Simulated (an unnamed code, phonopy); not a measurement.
Computed results, one entry a study.

```
NaH (Fm-3m) at temperature and pressure
1.0
     0.00000    2.29559    2.29559
     2.29559    0.00000    2.29559
     2.29559    2.29559    0.00000
Na H
1 1
Direct
  0.00000 0.00000 0.00000
  0.50000 0.50000 0.50000
# method: DFT LDA, scalar-relativistic, plane waves, PAW
# program: the unnamed code and phonopy 4.10.0
# settings of one run: cutoff 487.2 eV, 8×8×8 k-mesh, fixed occupations, highest temperature 500 K, 4×4×4 q-mesh
# cost: 8 runs, 3.9 min in all on 4 threads of Arm Neoverse V2, shared host (the runs of this entry)
# notes: The program’s warnings: thermal expansion settings.
# settings of these figures: LDA, 487.2 eV, k 8×8×8, q 4×4×4, 2 GPa
# volume expansion coefficient at 298 K: 83.83 1e-6/K
# C_P at 298 K: 16.99 J/mol-atom/K
# entropy at 298 K: 18.03 J/mol-atom/K
# isothermal bulk modulus at 298 K: 29.96 GPa
# Grüneisen parameter at 298 K: 1.167
# volume at 298 K: 12.73 Å³/atom
# principal linear expansion coefficients at 298 K: 27.95, 27.95, 27.95 1e-6/K
```

[Logs are printed without paths, hosts, clocks, repeated set-up lines and the standing remarks that a program may print on its own settings, such as how far it seeks lower states.]

[Hosts, paths, dates, database ids (printed as entryN), source tags and the programs' standing remarks are cut or masked in the printed files.]

[A step with changed settings may run another functional than the one named; its input shows which.]
